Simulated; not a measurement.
# The complex V_C-H in SiC (F-43m) at charge +4, part 2 of 2

Wanted: the geometry of V_C-H at charge +4 in SiC (F-43m), and the states that it brings. We take a cell of 54 host atoms with 1 C taken out and 1 H put in.

Plane-wave PAW DFT, r2SCAN; relaxation and single points of a defect supercell at fixed charge in a uniform background.

So far. Step 2 (Relaxation, r2SCAN): Neighbours of the added atoms: H54: Si27 1.80, Si28 2.25, Si44 2.26 Å.

## 3. Single point on the relaxed structure

Level of this step: plane-wave PAW DFT, r2SCAN; single point of a charged defect supercell on the structure relaxed with r2SCAN; PAW set soft_1.

This run also reports how far each state near the gap is spread, and the spin density at the nuclei.

The input, qp4_M1.point/input.yaml:

```yaml
crystal:
  checkpoint: "../qp4_M1.relax.run"
  host: checkpoint
total_charge: 4
basis:
  ecutwfc: 500
  xc_grid: 2
hamiltonian:
  xc: r2scan
  pseudopotentials: { kind: paw, paw: { folder: soft_1 } }
kpoints:
  mp_grid: { grid: [2, 2, 2], shift: [0.5, 0.5, 0.5] }
magnetization:
  spin_polarized: true
  initial_magnetization: 1
  spin_locking: { lock_magnetization: hard }
scf:
  occupations: { method: fixed }
  max_iter: 100
output:
  forces: true
  eigenvalues: true
  charged_corrections:
    epsilon: 7.06
    static_epsilon: 10.43
    defect_position: [0.416667, 0.416667, 0.416667]
  eigenstates: { localisation: true }
  populations: true
  efg: {}
checkpoint:
  read: "../qp4_M1.relax.run"
  write: "../qp4_M1.point.run"
  compress: false
  write_wavefunctions: false
  write_every: 100000
```

Command:

```bash
dft run input.yaml --threads 4 --pin off --max-ram 7536MiB --backend cpu --events-out ev --progress --plain --runs-dir out
```

Numbers of over 12 decimals in the logs are rounded to 6 here.

The log of the run:

```text
[...]
crystal.checkpoint: the structure is that of <dir>, a `relax` run, at its step 15: its result, under r2scan at a charge of 4 e; 54 atoms read, 0 with a starting moment; crystal.structure_sha256 for this input is
[...]
Crystal: 54 atoms, lattice volume = 558.142 Å³
Basis set: ecut = 500 eV, 14163 PW (Γ), exchange–correlation on 144×144×144 points (8 copies of the dense FFT grid, shifted against one another)
Bands: 159, of which v1, the nominal top of the filled ones, is band 105 counted from 1 (104 counted from 0)
Symmetry: 1 space group operations
[...]
k-points: 4 of 8 (time reversal used)
[...]
Stability of the state it starts from, as read at its close in the collinear treatment: not read, because the mixer in use, unlike msr1, does not test its closes by its own steps (another_mixer); its run was given moments
Starting moments: Σ|m| = 1 μB on 54 of 54 sites; this step starts from the density that it was given
[...]
SCF iter   1: F=—  HF=-23866.123474 eV  |F-HF|=—  |Δ(HF+E_count)|=         —  Δρ=4.04e-7 (↑4.04e-7 ↓4.01e-7)  dr2=2.77e-9  dr2_τ=1.37e-11  dr2_m=2.13e-12  M=1.000 μB ∫|m|=1.138 μB  β_m=1.20  ethr=4.23e-12  ⟨swp⟩=3.1  Hψ=2949  notcnv=0
[...]
SCF iter   2: F=-23866.123474 eV  HF=-23866.123474 eV  |F-HF|=9.90e-10  |Δ(HF+E_count)|=  8.11e-10  Δρ=3.05e-7 (↑3.05e-7 ↓3.02e-7)  dr2=1.58e-9  dr2_τ=7.46e-12  dr2_m=2.28e-13  M=1.000 μB ∫|m|=1.138 μB  ethr=1.33e-12  ⟨swp⟩=2.0  Hψ=1645  notcnv=0
SCF 1 converged in 2 iterations: F = -23866.123474 eV  dr2 = 1.58e-9
[...]
this state was not tested for a lower state beside it, because the mixer in use, unlike msr1, does not test its closes by its own steps (another_mixer; see scf.mixing.algorithm and scf.lower_state_search)
SCF converged after 2 iterations
Magnetization: 1.0000 μB (105.0000 up, 104.0000 down)
Absolute magnetization: 1.1420 μB (∫|ρ↑−ρ↓|, with the PAW one-centre terms)
[...]
Per-site moments (μB) at R_I (Å): [(0.00223778, 0.776458), (0.023850, 0.775429), (0.000203894, 0.773544), [... 51 left out ...]
Free energy (F): -23866.123474 eV
[...]
Internal energy: -23866.123474 eV  (E = F + TS)
E sigma→0 (E₀):  -23866.123474 eV
Fermi energy:    9.077099 (↑ 8.991414, ↓ 9.077099) eV
[...]
--- Forces (eV/Å), atoms counted from 1 ---
  atom   1  Si     0.00025820    -0.00003289    -0.00006197
  atom   2  C     -0.00195364    -0.00053596    -0.00183887
  [... 7 atoms left out ...]
  atom  10  C     -0.00000618     0.00060409     0.00060240
  [... 11 atoms left out ...]
  atom  22  C     -0.00113427    -0.00079905     0.00022832
  [... 3 atoms left out ...]
  atom  26  C      0.00015893     0.00096616     0.00018809
  atom  27  Si     0.00239911    -0.00149593     0.00304117
  atom  28  Si     0.00172188    -0.00052234     0.00010915
  [... 3 atoms left out ...]
  atom  32  Si    -0.00092140    -0.00134270    -0.00080676
  [... 10 atoms left out ...]
  atom  43  C      0.00134321     0.00046864    -0.00189311
  atom  44  Si    -0.00052887    -0.00193683     0.00173318
  atom  45  C     -0.00000540    -0.00046279    -0.00067988
  [... 8 atoms left out ...]
  atom  54  H     -0.00114635    -0.00455576     0.00176503
  max |Σ_I F_I| component: 5.06e-3 eV/Å
--- PAW observables at the nuclei: V_zz in 10²¹ V/m², potentials from the cell's mean, atoms counted from 1 ---
  [... 18 lines on atoms farther from the defect left out ...]
  atom  10  C  V_zz =    +0.660725   η = 0.4650   by run symmetry: allowed
            electrostatic potential = -418.107807 V   contact ρ = 865.648256 e/Å³   contact ρ_s (e/Å³): all electrons +0.015478, valence +0.039071
  [... 22 lines on atoms farther from the defect left out ...]
  atom  22  C  V_zz =    +0.699607   η = 0.6929   by run symmetry: allowed
[...]
atom  26  C  V_zz =    +0.654917   η = 0.4010   by run symmetry: allowed
[...]
atom  27  Si V_zz =    +9.432486   η = 0.0050   by run symmetry: allowed
[...]
atom  28  Si V_zz =   +12.987211   η = 0.0012   by run symmetry: allowed
[...]
atom  32  Si V_zz =   +13.100607   η = 0.0006   by run symmetry: allowed
[...]
atom  43  C  V_zz =    -0.850026   η = 0.8901   by run symmetry: allowed
[...]
atom  44  Si V_zz =   +13.019522   η = 0.0014   by run symmetry: allowed
[...]
atom  45  C  V_zz =    +0.830508   η = 0.6971   by run symmetry: allowed
[...]
atom  54  H  V_zz =    +0.414376   η = 0.0253   by run symmetry: allowed
[...]
--- Charged-cell corrections in eV (Makov–Payne, q = +4.000 e, ε = 7.060 of the electrons, 10.430 with the ions) ---
[...]
E_corr1          = +5.723941  (monopole, q²α_M/2εL)
  F Makov-Payne    = n/a  (the rows are of the electrons' constant alone; dft place-levels tells what screens the charge)
[...]
--- Band table (eV; the first three rows and the last of 8) ---
[...]
[... further k-points left out ...]
--- Löwdin populations: 54 sites ---
  site symbol       q [e]    m [muB]
     0     Si      2.8962    -0.0069
     1      C      4.9246     0.0386
  [... 7 atoms left out ...]
     9      C      4.9065     0.0309
  [... 11 atoms left out ...]
    21      C      4.9087     0.0253
  [... 3 atoms left out ...]
    25      C      4.9060     0.0320
    26     Si      2.9398    -0.0008
    27     Si      2.8745     0.0006
  [... 3 atoms left out ...]
    31     Si      2.8719     0.0028
  [... 10 atoms left out ...]
    42      C      4.9102     0.0236
    43     Si      2.8737     0.0009
    44      C      4.9063     0.0292
  [... 8 atoms left out ...]
    53      H      1.1519    -0.0006
  spilling = 0.009826 (of n_electrons = 209.000000)
```

It took 49 s on 4 threads of Arm Neoverse V1, shared host; peak memory 2.7 GiB; 3.2 min of CPU time.

States next to the filling edge at the first k-point, on the run's own zero (eigenstates.tsv). The participation number counts the atoms that a state is spread over, of 54; bands count from 0.

| spin | band | energy (eV) | occupation | participation | largest share on | share |
| --- | --- | --- | --- | --- | --- | --- |
| down | 98 | 8.364 | 1.00 | 30.1 | C47 | 0.09 |
| down | 99 | 8.412 | 1.00 | 38.0 | C43 | 0.04 |
| down | 100 | 8.433 | 1.00 | 30.7 | C53 | 0.06 |
| down | 101 | 8.555 | 1.00 | 36.6 | C49 | 0.05 |
| down | 102 | 8.585 | 1.00 | 36.2 | C41 | 0.06 |
| down | 103 | 9.077 | 1.00 | 30.5 | C6 | 0.05 |
| down | 104 | 9.118 | 0.00 | 30.1 | C47 | 0.06 |
| down | 105 | 11.059 | 0.00 | 13.5 | H54 | 0.17 |
| down | 106 | 11.787 | 0.00 | 20.8 | Si28 | 0.14 |
| down | 107 | 11.790 | 0.00 | 20.9 | Si32 | 0.15 |
| down | 108 | 12.033 | 0.00 | 39.9 | Si27 | 0.07 |
| up | 99 | 8.335 | 1.00 | 38.0 | C39 | 0.04 |
| up | 100 | 8.404 | 1.00 | 30.8 | C53 | 0.06 |
| up | 101 | 8.481 | 1.00 | 37.3 | C41 | 0.05 |
| up | 102 | 8.485 | 1.00 | 37.2 | C49 | 0.05 |
| up | 103 | 8.987 | 1.00 | 30.8 | C47 | 0.05 |
| up | 104 | 8.991 | 1.00 | 30.8 | C6 | 0.05 |
| up | 105 | 11.049 | 0.00 | 13.5 | H54 | 0.17 |
| up | 106 | 11.774 | 0.00 | 20.6 | Si28 | 0.16 |
| up | 107 | 11.775 | 0.00 | 20.7 | Si44 | 0.13 |
| up | 108 | 12.025 | 0.00 | 39.9 | Si27 | 0.07 |
| up | 109 | 12.502 | 0.00 | 36.4 | Si28 | 0.07 |

Valence electrons by atom (Löwdin), nearest atoms first, with the excess over far atoms of the same element, which can also hold differences between inequivalent host sites (the log counts sites from 0):

| atom | distance from the centre (Å) | electrons | excess |
| --- | --- | --- | --- |
| H54 | 0.24 | 1.152 | - |
| Si27 | 2.04 | 2.940 | 0.046 |
| Si44 | 2.16 | 2.874 | -0.020 |
| Si32 | 2.17 | 2.872 | -0.022 |
| Si28 | 2.17 | 2.874 | -0.019 |
| C26 | 3.06 | 4.906 | -0.014 |
| C10 | 3.07 | 4.907 | -0.013 |
| C22 | 3.07 | 4.909 | -0.011 |

The largest moments in the atoms' spheres: C6 0.04, C37 0.04, C14 0.04, C49 0.04, C18 0.04, C41 0.04 μB.

Isotropic hyperfine couplings from the contact spin densities (Fermi contact term with core polarisation, no dipolar part), the largest:

| atom | isotope | distance from the centre (Å) | contact spin density (e/Å³) | A (MHz) |
| --- | --- | --- | --- | --- |
| Si1 | 29Si | 5.65 | -0.122 | 16.0 |
| Si13 | 29Si | 5.65 | -0.121 | 15.9 |
| Si36 | 29Si | 5.65 | -0.118 | 15.5 |
| Si5 | 29Si | 5.66 | -0.117 | 15.4 |
| Si42 | 29Si | 3.62 | -0.0849 | 11.2 |
| Si11 | 29Si | 3.63 | -0.0844 | 11.1 |
| Si46 | 29Si | 3.64 | -0.0843 | 11.1 |
| Si52 | 29Si | 5.65 | -0.0831 | 10.9 |
| Si30 | 29Si | 3.62 | -0.0799 | 10.5 |
| Si34 | 29Si | 3.64 | -0.0785 | 10.3 |

From the caveats of place-levels on the r2SCAN run of this state at a 2×2×2 shifted mesh, each cut to its opening words:

- charge +4 (1 μB): it parts from the run at its places by a charge that spreads by about 2.1 Å along one vector (1.3 Å or more is wide), by its potential at epsilon 7.06, taken [...]
- charge +4 (1 μB): a band-filling correction moves a carrier to the host's band edge, which changes its energy by -1.313 eV
- charge +4 (1 μB): its alignment with the host at atomic sites is doubtful: the mean over the far sites moves by -0.2839 eV from their farther parts to their nearer, more than [...]
- charge +4 (1 μB): filled levels lie above empty ones at the fixed electron count
- charge +4 (1 μB): flagged: stability check not made

## 4. What came out

| Item | Value |
| --- | --- |
| charge | +4 |
| total moment | 1.00 μB, locked in the input |
| energy gained in the first finished relaxation of this state as set up | 4.05 eV, from the start as set up |
| largest displacement from the places given at the start | 0.34 Å |
| atoms nearest to the centre | H 0.24, Si 2.04, Si 2.16, Si 2.17, Si 2.17, C 3.06, C 3.07, C 3.07, C 3.07, C 3.07, C 3.07, C 3.08, C 3.08, C 3.08 Å |
| states at the filling edge | highest filled above lowest empty |
| largest moment in an atom's sphere | 0.04 μB on C6; 5 others come within a tenth of that |

At charge +4 the cell relaxes by 4.05 eV from its start (a figure that depends in part on that start) in its first finished relaxation; after the last one (r2SCAN) atoms stand up to 0.34 Å from the places given at the start. place-levels (r2SCAN) holds charge +4 at 1 μB, and puts (+4/+3) at -0.02 eV (with band filling) above the valence top, with a gap of 1.71 eV. The energy fell by 4.053 eV from the randomly displaced start; against the sites as typed, H54 ends farthest off, by 0.34 Å, once the mean shift is taken out. Against a neutral run at the same places, place-levels reads the difference in charge as wide (2.09 Å where it is widest against the cell, wide from 1.31 Å); the carrier so read can be that of either run. Under r2SCAN at a 2×2×2 shifted mesh, the highest filled level lies above the lowest empty one, over k-points or spin channels, which fixed occupations don't describe. Under r2SCAN at a 2×2×2 shifted mesh, the place-levels run that reads this state adds a band-filling term of -1.31 eV, which it does where it finds carriers beyond a band edge of the host. Under r2SCAN the spin or a carrier reads as spread out; as far as it is, those hyperfine couplings shrink as the cell grows and aren't those of a centre alone. Keep in mind: r2SCAN makes the gap too small and tends to spread out bound carriers.

[Logs are printed without paths, hosts, clocks, repeated set-up lines and the standing remarks that a program may print on its own settings, such as how far it seeks lower states.]

[Hosts, paths, dates, database ids (printed as entryN), source tags and the programs' standing remarks are cut or masked in the printed files.]

[A defect's name tells the site on which it was built; relaxed atoms can leave that site.]

[For some hosts the program warned that the k-mesh of the response run may be too coarse for force constants and the static dielectric constant; such warnings are not shown here.]
